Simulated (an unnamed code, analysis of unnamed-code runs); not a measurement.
## Can an added hole hop between F atoms in K2TiF6 (P-3m1)?

Question: does an added hole stay on the F atom where it is started in K2TiF6 (P-3m1), and if so, how high is the barrier for a hop to another F site nearby? Model: a cell of 54 host atoms.

Method: plane-wave PAW DFT, PBEsol+U; relaxation of all atoms of a supercell at fixed charge in a uniform background, in the unnamed code.

Report form: the programs' logs are mostly left out.

## (1) The structure

The cell holds 54 atoms: 12 K, 6 Ti and 36 F. Cell: a = 9.892 Å, b = 9.892 Å, c = 9.271 Å, α = 90.0°, β = 90.0°, γ = 120.0°. It derives from K2TiF6 (space group P-3m1). Nearest the centre at fractional (0.588, 0.412, 0.500): F50 at 1.30 Å, F15 at 1.30 Å, Ti36 at 1.35 Å, F17 at 2.31 Å, F48 at 2.31 Å, K33 at 2.63 Å, K2 at 2.63 Å, F54 at 2.99 Å.

Hubbard terms: F p 7.0 eV. They were chosen, not fitted, to curb self-interaction in the shells named, the trial site's among them. The two sites are F15 and F50. The cell's shortest repeat is 9.3 Å.

## (2) The cell without the carrier

The neutral cell is relaxed first, from small random displacements, so that bond lengths and moments with the carrier can be set beside those of a relaxed cell without it.

neutral.relax/input.yaml

```yaml
crystal:
  lattice:
    - [8.56710139, 4.94621829, 0.0]
    - [-8.56710139, 4.94621829, 0.0]
    - [0.0, 0.0, 9.27079575]
  atoms:
    - { symbol: K, position: [0.0, 0.666667, 0.349906] }
    - { symbol: K, position: [0.333333, 0.333333, 0.349906] }
    - { symbol: K, position: [0.666667, 0.0, 0.349906] }
    - { symbol: K, position: [0.0, 0.333333, 0.150094] }
    - { symbol: K, position: [0.333333, 0.0, 0.150094] }
    - { symbol: K, position: [0.666667, 0.666667, 0.150094] }
    - { symbol: Ti, position: [0.0, 0.0, 0.0] }
    - { symbol: Ti, position: [0.333333, 0.666667, 0.0] }
[... 42 atom lines left out ...]
    - { symbol: F, position: [0.842929, 0.0, 0.612723] }
    - { symbol: F, position: [0.0, 0.842929, 0.612723] }
    - { symbol: F, position: [0.333333, 0.509595, 0.612723] }
    - { symbol: F, position: [0.666667, 0.176262, 0.612723] }
basis:
  ecutwfc: 420
  xc_grid: 2
hamiltonian:
  xc: pbesol
  hubbard: { sites: [{ species: F, l: p, u_eff: 7.0 }] }
kpoints:
  mp_grid: { grid: [1, 1, 1] }
scf:
  occupations: { method: fermi_dirac, width: 0.01 }
  max_iter: 120
  lower_state_search: "off"
output:
  forces: true
relax:
  f_tol: 0.02
  max_steps: 70
  random_displacement: { amplitude: 0.04, seed: 552 }
checkpoint:
  write: "../neutral.relax.run"
  compress: false
  write_wavefunctions: true
  write_every: 100000
```

Command:

```
dft run input.yaml --threads 4 --pin off --max-ram 9420MiB --backend cpu --events-out ev --progress --plain --runs-dir out
```

Elapsed: 20 s, on 4 threads of Arm Neoverse V2, shared host; peak memory 1 GiB; 72 s of CPU time.

The largest displacement from an ideal site is 0.081 Å.

## (3) The hole on the first site

The nearest neighbour or neighbours of the site start displaced and the site's starting moment is changed by the carrier's spin, since a carrier doesn't trap itself in the undistorted lattice.

A.relax/input.yaml

```yaml
crystal:
  lattice:
    - [8.56710139, 4.94621829, 0.0]
    - [-8.56710139, 4.94621829, 0.0]
    - [0.0, 0.0, 9.27079575]
  atoms:
    - { symbol: K, position: [-0.000343, 0.66646, 0.340698] }
    - { symbol: K, position: [0.332895, 0.33319, 0.340776] }
    - { symbol: K, position: [0.666373, -0.000183, 0.340662] }
    - { symbol: K, position: [-0.000399, 0.333153, 0.157911] }
    - { symbol: K, position: [0.333064, -5.1e-05, 0.158078] }
    - { symbol: K, position: [0.666243, 0.666406, 0.158016] }
    - { symbol: Ti, position: [-0.000372, -0.000227, -0.00046] }
    - { symbol: Ti, position: [0.332889, 0.666542, -0.000509] }
[... 42 atom lines left out ...]
    - { symbol: F, position: [0.843473, 0.001196, 0.61202] }
    - { symbol: F, position: [-0.00159, 0.842155, 0.611872] }
    - { symbol: F, position: [0.331701, 0.508826, 0.611658] }
    - { symbol: F, position: [0.664911, 0.175363, 0.611263] }
total_charge: 1
basis:
  ecutwfc: 420
  xc_grid: 2
hamiltonian:
  xc: pbesol
  hubbard: { sites: [{ species: F, l: p, u_eff: 7.0 }] }
kpoints:
  mp_grid: { grid: [1, 1, 1] }
magnetization:
  spin_polarized: true
  initial_magnetization: 1
  spin_locking: { lock_magnetization: hard }
scf:
  occupations: { method: fermi_dirac, width: 0.01 }
  max_iter: 120
  lower_state_search: "off"
output:
  forces: true
relax:
  f_tol: 0.015
  max_steps: 70
  escape_saddle: false
checkpoint:
  write: "../A.relax.run"
  compress: false
  write_wavefunctions: true
  write_every: 100000
```

Run time: 1.8 min. Hardware: 4 threads; peak memory 1.5 GiB; 7 min of CPU time.

The steps of the relaxation:

```
step  energy less that of the first step (eV)  largest force component (eV/Å)
   1                                   0.0000                          4.1920
   2                                  -0.9220                          1.9384
   3                                  -1.2077                          0.4042
   4                                  -1.2684                          0.3730
   5                                  -1.2838                          0.1652
   6                                  -1.2888                          0.0574
   7                                  -1.2896                          0.0284
   8                                  -1.2896                          0.0353
   9                                  -1.2899                          0.0066
  10                                  -1.2899                          0.0067
```

The atoms that moved most (Å):

```
atom      dx      dy      dz  length
 F15  -0.103   0.065  -0.397   0.415
  K6  -0.119   0.068  -0.341   0.367
 F50  -0.114   0.160  -0.196   0.278
 F48  -0.182   0.018  -0.193   0.266
 F54   0.048  -0.043   0.245   0.253
 K32   0.014  -0.186   0.061   0.196
 K31   0.164   0.079   0.060   0.191
  K3   0.134  -0.077  -0.073   0.170
```

The moves above count from the input, in which the site's nearest neighbours were already displaced; the distances below compare with the cell without the carrier.

Distances from F15 without and with the hole:

```
atom  without (Å)  with (Å)
Ti36         1.87      2.50
 F50         2.60      2.71
 F48         2.60      2.71
 F21         2.99      2.61
 F23         2.99      2.61
```

The largest changes of the moments are 0.94 μB on F15, 0.01 μB on F21 and 0.01 μB on F23. The largest part sits on the chosen site.

## (4) The hole on the second site

The same start is made on the second site, to get the end of the hop.

B.relax/input.yaml

```yaml
crystal:
  lattice:
    - [8.56710139, 4.94621829, 0.0]
    - [-8.56710139, 4.94621829, 0.0]
    - [0.0, 0.0, 9.27079575]
  atoms:
    - { symbol: K, position: [-0.000343, 0.66646, 0.340698] }
    - { symbol: K, position: [0.332895, 0.33319, 0.340776] }
[... 12 atom lines left out ...]
    - { symbol: F, position: [0.667664, 0.490851, 0.386735] }
[... 1 atom line left out ...]
    - { symbol: F, position: [0.508566, 0.176964, 0.386624] }
[... 15 atom lines left out ...]
    - { symbol: K, position: [0.666335, 0.666501, 0.658061] }
[... 2 atom lines left out ...]
    - { symbol: Ti, position: [0.687308, 0.333135, 0.484042] }
[... 11 atom lines left out ...]
    - { symbol: F, position: [0.824074, 0.489351, 0.61139] }
[... 1 atom line left out ...]
    - { symbol: F, position: [0.510099, 0.334532, 0.611532], spin: 1.0 }
[... 3 atom lines left out ...]
    - { symbol: F, position: [0.664911, 0.175363, 0.611263] }
total_charge: 1
basis:
  ecutwfc: 420
  xc_grid: 2
hamiltonian:
  xc: pbesol
  hubbard: { sites: [{ species: F, l: p, u_eff: 7.0 }] }
kpoints:
  mp_grid: { grid: [1, 1, 1] }
magnetization:
  spin_polarized: true
  initial_magnetization: 1
  spin_locking: { lock_magnetization: hard }
scf:
  occupations: { method: fermi_dirac, width: 0.01 }
  max_iter: 120
  lower_state_search: "off"
output:
  forces: true
relax:
  f_tol: 0.015
  max_steps: 70
  escape_saddle: false
checkpoint:
  write: "../B.relax.run"
  compress: false
  write_wavefunctions: true
  write_every: 100000
```

It took 1.7 min on 4 threads; peak memory 1.5 GiB; 6.5 min of CPU time.

Distances from F50 without and with the hole:

```
atom  without (Å)  with (Å)
Ti36         1.87      2.50
 F15         2.60      2.71
 F17         2.60      2.71
 F42         2.99      2.61
 F44         2.99      2.61
```

The largest changes of the moments are 0.94 μB on F50, 0.01 μB on F42 and 0.01 μB on F44. The largest part sits on the chosen site.

## (5) Points on the line between the two structures

All atoms move on the straight line between the two relaxed structures, 7.10 amu^1/2 Å long in mass-weighted terms. Each point starts from the state of the point before, once from either end, so that both localised states can be followed; the midpoint is also started with the carrier shared.

A.x0500/input.yaml

```yaml
crystal:
  lattice:
    - [8.56710139, 4.94621829, 0.0]
    - [-8.56710139, 4.94621829, 0.0]
    - [0.0, 0.0, 9.27079575]
  atoms:
    - { symbol: K, position: [0.0176, 0.680043, 0.337625] }
    - { symbol: K, position: [0.319108, 0.329783, 0.33557] }
[... 12 atom lines left out ...]
    - { symbol: F, position: [0.657222, 0.492598, 0.376299], spin: 1.0 }
[... 1 atom line left out ...]
    - { symbol: F, position: [0.505189, 0.182534, 0.401592] }
[... 15 atom lines left out ...]
    - { symbol: K, position: [0.669855, 0.680564, 0.663685] }
[... 2 atom lines left out ...]
    - { symbol: Ti, position: [0.676441, 0.321811, 0.499608] }
[... 11 atom lines left out ...]
    - { symbol: F, position: [0.818768, 0.491535, 0.597539] }
[... 1 atom line left out ...]
    - { symbol: F, position: [0.508597, 0.346013, 0.622823] }
[... 3 atom lines left out ...]
    - { symbol: F, position: [0.666224, 0.175015, 0.621292] }
total_charge: 1
basis:
  ecutwfc: 420
  xc_grid: 2
hamiltonian:
  xc: pbesol
  hubbard: { sites: [{ species: F, l: p, u_eff: 7.0 }] }
kpoints:
  mp_grid: { grid: [1, 1, 1] }
magnetization:
  spin_polarized: true
  initial_magnetization: 1
  spin_locking: { lock_magnetization: hard }
scf:
  occupations: { method: fermi_dirac, width: 0.01 }
  max_iter: 120
  lower_state_search: "off"
output:
  forces: true
  eigenvalues: true
  eigenstates: { localisation: true }
  write_density: true
  write_potential: true
  volumetric_format: npy
checkpoint:
  read: "../A.x0375.run"
  write: "../A.x0500.run"
  compress: false
  write_wavefunctions: true
  write_every: 100000
```

Elapsed: 98 s, on 4 threads; peak memory 1.8 GiB; 6.2 min of CPU time.

States next to the filling edge at the first k-point, on the run's own zero (eigenstates.tsv). The participation number counts the atoms that a state is spread over, of 54; bands count from 0.

```
spin  band  energy (eV)  occupation  participation  largest share on  share
down   209       -1.052        1.00           15.8               F37   0.14
down   210       -1.036        1.00           20.3               F44   0.12
down   211       -1.030        1.00           16.9               F49   0.10
down   212       -1.009        1.00           14.8               F46   0.15
down   213       -0.998        1.00            9.4               F46   0.20
down   214       -0.401        1.00            2.2               F50   0.63
down   215        0.603        0.00            1.8               F15   0.70
down   216        3.682        0.00            1.6              Ti36   0.80
down   217        3.818        0.00            1.5              Ti36   0.81
down   218        3.920        0.00            1.5              Ti36   0.80
down   219        4.665        0.00            6.3               Ti8   0.26
  up   210       -1.073        1.00           20.6               F24   0.09
  up   211       -1.053        1.00           16.3               F37   0.15
  up   212       -1.045        1.00           17.7               F42   0.12
  up   213       -1.030        1.00           15.6               F49   0.10
  up   214       -1.014        1.00           13.3               F46   0.17
  up   215       -0.998        1.00            9.4               F46   0.20
  up   216        3.607        0.00            1.5              Ti36   0.82
  up   217        3.837        0.00            1.5              Ti36   0.81
  up   218        3.940        0.00            1.5              Ti36   0.81
  up   219        4.665        0.00            6.3               Ti8   0.26
  up   220        4.686        0.00            3.4               Ti9   0.49
```

Under PBEsol+U (7 eV) at the zone centre alone, the highest filled state is spin down, spread over 2 of 54 atoms, and the lowest empty one, 1.00 eV above it, is spin down, spread over 2 of 54 atoms.

The largest moments in the atoms' spheres: F15 0.71, F50 0.26, Ti36 -0.02, F21 0.01, F44 0.01, F23 0.00 μB.

Spin density in the ab plane at fractional z = 0.500, through the centre, with atoms of Ti within 0.45 Å of it.

Ten even steps from '0' (-3.21 × 1e-2 e/Å³) to '9' (1.59 × 1e-2 e/Å³), each cell a mean:
```
6666666666666666666666666666
6666666666666666666666666666
6666666666666666666666666666
6666666666666666666666666666
6666666666666666666666666666
6666666666666666666666666666
6666666666666666666666666666
6666666666666666666666666666
6666666666666666666666666666
6666666666666666667776666666
6666666666666666678876666666
6666666666666666789866666666
6666666666666666677666666666
6666666666666665544566666666
6666666666666665322456666666
6666666666666765422135666666
6666666666666665552015666666
6666666666666666654246666666
6666666666666666666666666666
6666666666666666666666666666
6666666666666666666666666666
6666666666666666666666666666
6666666666666666666666666666
6666666666666666666666666666
```
Columns run along a (9.9 Å), rows up along b (9.9 Å). Atoms in or near the plane, at fractional coordinates: Ti at (0.00, 0.00), Ti at (0.34, 0.66), Ti at (0.68, 0.32).

Electrostatic potential energy in the ab plane at fractional z = 0.500, through the centre, with atoms of Ti within 0.45 Å of it. With pseudopotentials it is smooth inside the atoms' cores, unlike the true potential.

Values in eV, 13 rows by 16 columns, each cell a mean:
```
-27  -3   8   9   8   8   9  10  10   9   8   9   9   6 -12 -33
  3   8   9   9   9   9   9   9   9   9   9   9   9   6   0  -4
  9   9   9   9   8   3  -1   3   8  10   9   9   9   9   8   8
  8   9   9   7  -7 -28 -29  -4   8   9   8   8   9  10  10   9
  8   9   8  -1 -29 -35 -22   3   9   9   8   8   9   9   9   8
  9  10   8  -1 -15 -11   3   9   9   8   7   8   8   9   9   9
  9  10   9   7   6   8   9  10   9   8   6   4   4   6   9   9
  9   9   9  10   9   9   9   9   8   5  -8 -20 -11   4   8   9
  8   9   9   9   9   8   9   9   6 -10 -33 -35 -15   5   8   8
  9   9  10   9   9   9  10   9   4 -17 -30 -18   2   8   9   9
  8   7   8   9  10  10  10   9   5   1   0   5   8   9   9   9
-10  -8   4   9  10   9   9   9   9   8   8   8   9  10   9   2
-35 -22   4   9   9   8   9   9   9   9   8   8   9   8   0 -26
```
Columns run along a (9.9 Å; values clipped at the 3rd and 97th percentile), rows up along b (9.9 Å). Atoms in or near the plane, at fractional coordinates: Ti at (0.00, 0.00), Ti at (0.34, 0.66), Ti at (0.68, 0.32).

Valence density in the ab plane at fractional z = 0.500, through the centre, with atoms of Ti within 0.45 Å of it. It is the smooth field of the valence electrons, not physical close to the nuclei.

Ten steps, logarithmic in the rise over the least value, from '0' (0.0 e/Å³) to '9' (9.3 e/Å³), each cell a mean:
```
9742210000000000000001122489
6321100000000000000000112467
2211000001111111100000122333
2110000012221221100001122222
1100000122222221000001222112
0000001123543211000001111011
0000112258874221100000000000
0001222589974221000000000000
0001223699852221000000000000
0001123677522110000000001000
0001122333221000000001122100
0001222222210000001112332100
0001221122100000011123332100
0001100111000001112344321000
0000000000000011125776321000
0000000000000112269996321000
0000000000000112489984211000
0000000000000122578742100000
1111111000001233344321000000
2212221000001333222210000011
2222221000001221111100000012
4543211000001110000000001122
8863211000000000000000012236
9963221000000000000000122369
```
Columns run along a (9.9 Å), rows up along b (9.9 Å). Atoms in or near the plane, at fractional coordinates: Ti at (0.00, 0.00), Ti at (0.34, 0.66), Ti at (0.68, 0.32).

Free energies from the first end:

```
started from  fraction  energy (eV)  moment change on F15 (μB)  on F50 (μB)
  first site         0        0.000                       0.94         0.00
  first site     0.125        0.070                       0.94         0.01
  first site      0.25        0.274                       0.92         0.01
  first site     0.375        0.599                       0.90         0.03
  first site       0.5        0.994                       0.70         0.26
  first site     0.625        0.600                       0.03         0.90
 second site     0.875        0.070                       0.00         0.94
 second site      0.75        0.275                       0.01         0.92
 second site     0.625        0.600                       0.03         0.90
 second site       0.5        0.995                       0.28         0.69
 second site     0.375        0.599                       0.90         0.03
      shared       0.5        0.994                       0.70         0.26
 second site         1        0.000                       0.00         0.94
```

## (6) What came out

```json
{
 "barrier forward": "0.99 eV",
 "barrier backward": "0.99 eV",
 "distance of the two sites without the carrier": "2.60 Å",
 "carrier at the midpoint": "unevenly shared"
}
```

On this line the hole must cross 0.99 eV to hop 2.60 Å; both ends have the same energy within 0.005 eV. At the midpoint the carrier is unevenly shared between the two sites. With an assumed attempt frequency of 1e13 per second the rate at 300 K would be 2e-04 per second for this barrier, if every crossing succeeded. A straight line need not be the lowest path, so the true barrier at this U can be lower, or higher if the ends can still break their symmetry. No run compares the localised hole with one spread in the band, so its binding is unknown and the barrier may exceed it. Holes in halides commonly bind two halogen atoms into a pair. A U on single atoms favours the one-atom state followed here, and no pair was tried, so these numbers may not belong to the actual polaron. The program's search for lower electronic states was switched off in all runs, so that each state is followed; none is shown to be the lowest at its structure. No image-charge correction is applied; it nearly cancels along the line while the charge stays localised. Limits: sampling at the zone centre alone can move energies of charged and open-shell states by tenths of an eV or more in cells of this size; gap and trapping depend on the U chosen (F p 7.0 eV).

[Logs are printed without paths, hosts, clocks, repeated set-up lines and the standing remarks that a program may print on its own settings, such as how far it seeks lower states.]

[Hosts, paths, dates, database ids (printed as entryN), source tags and the programs' standing remarks are cut or masked in the printed files.]
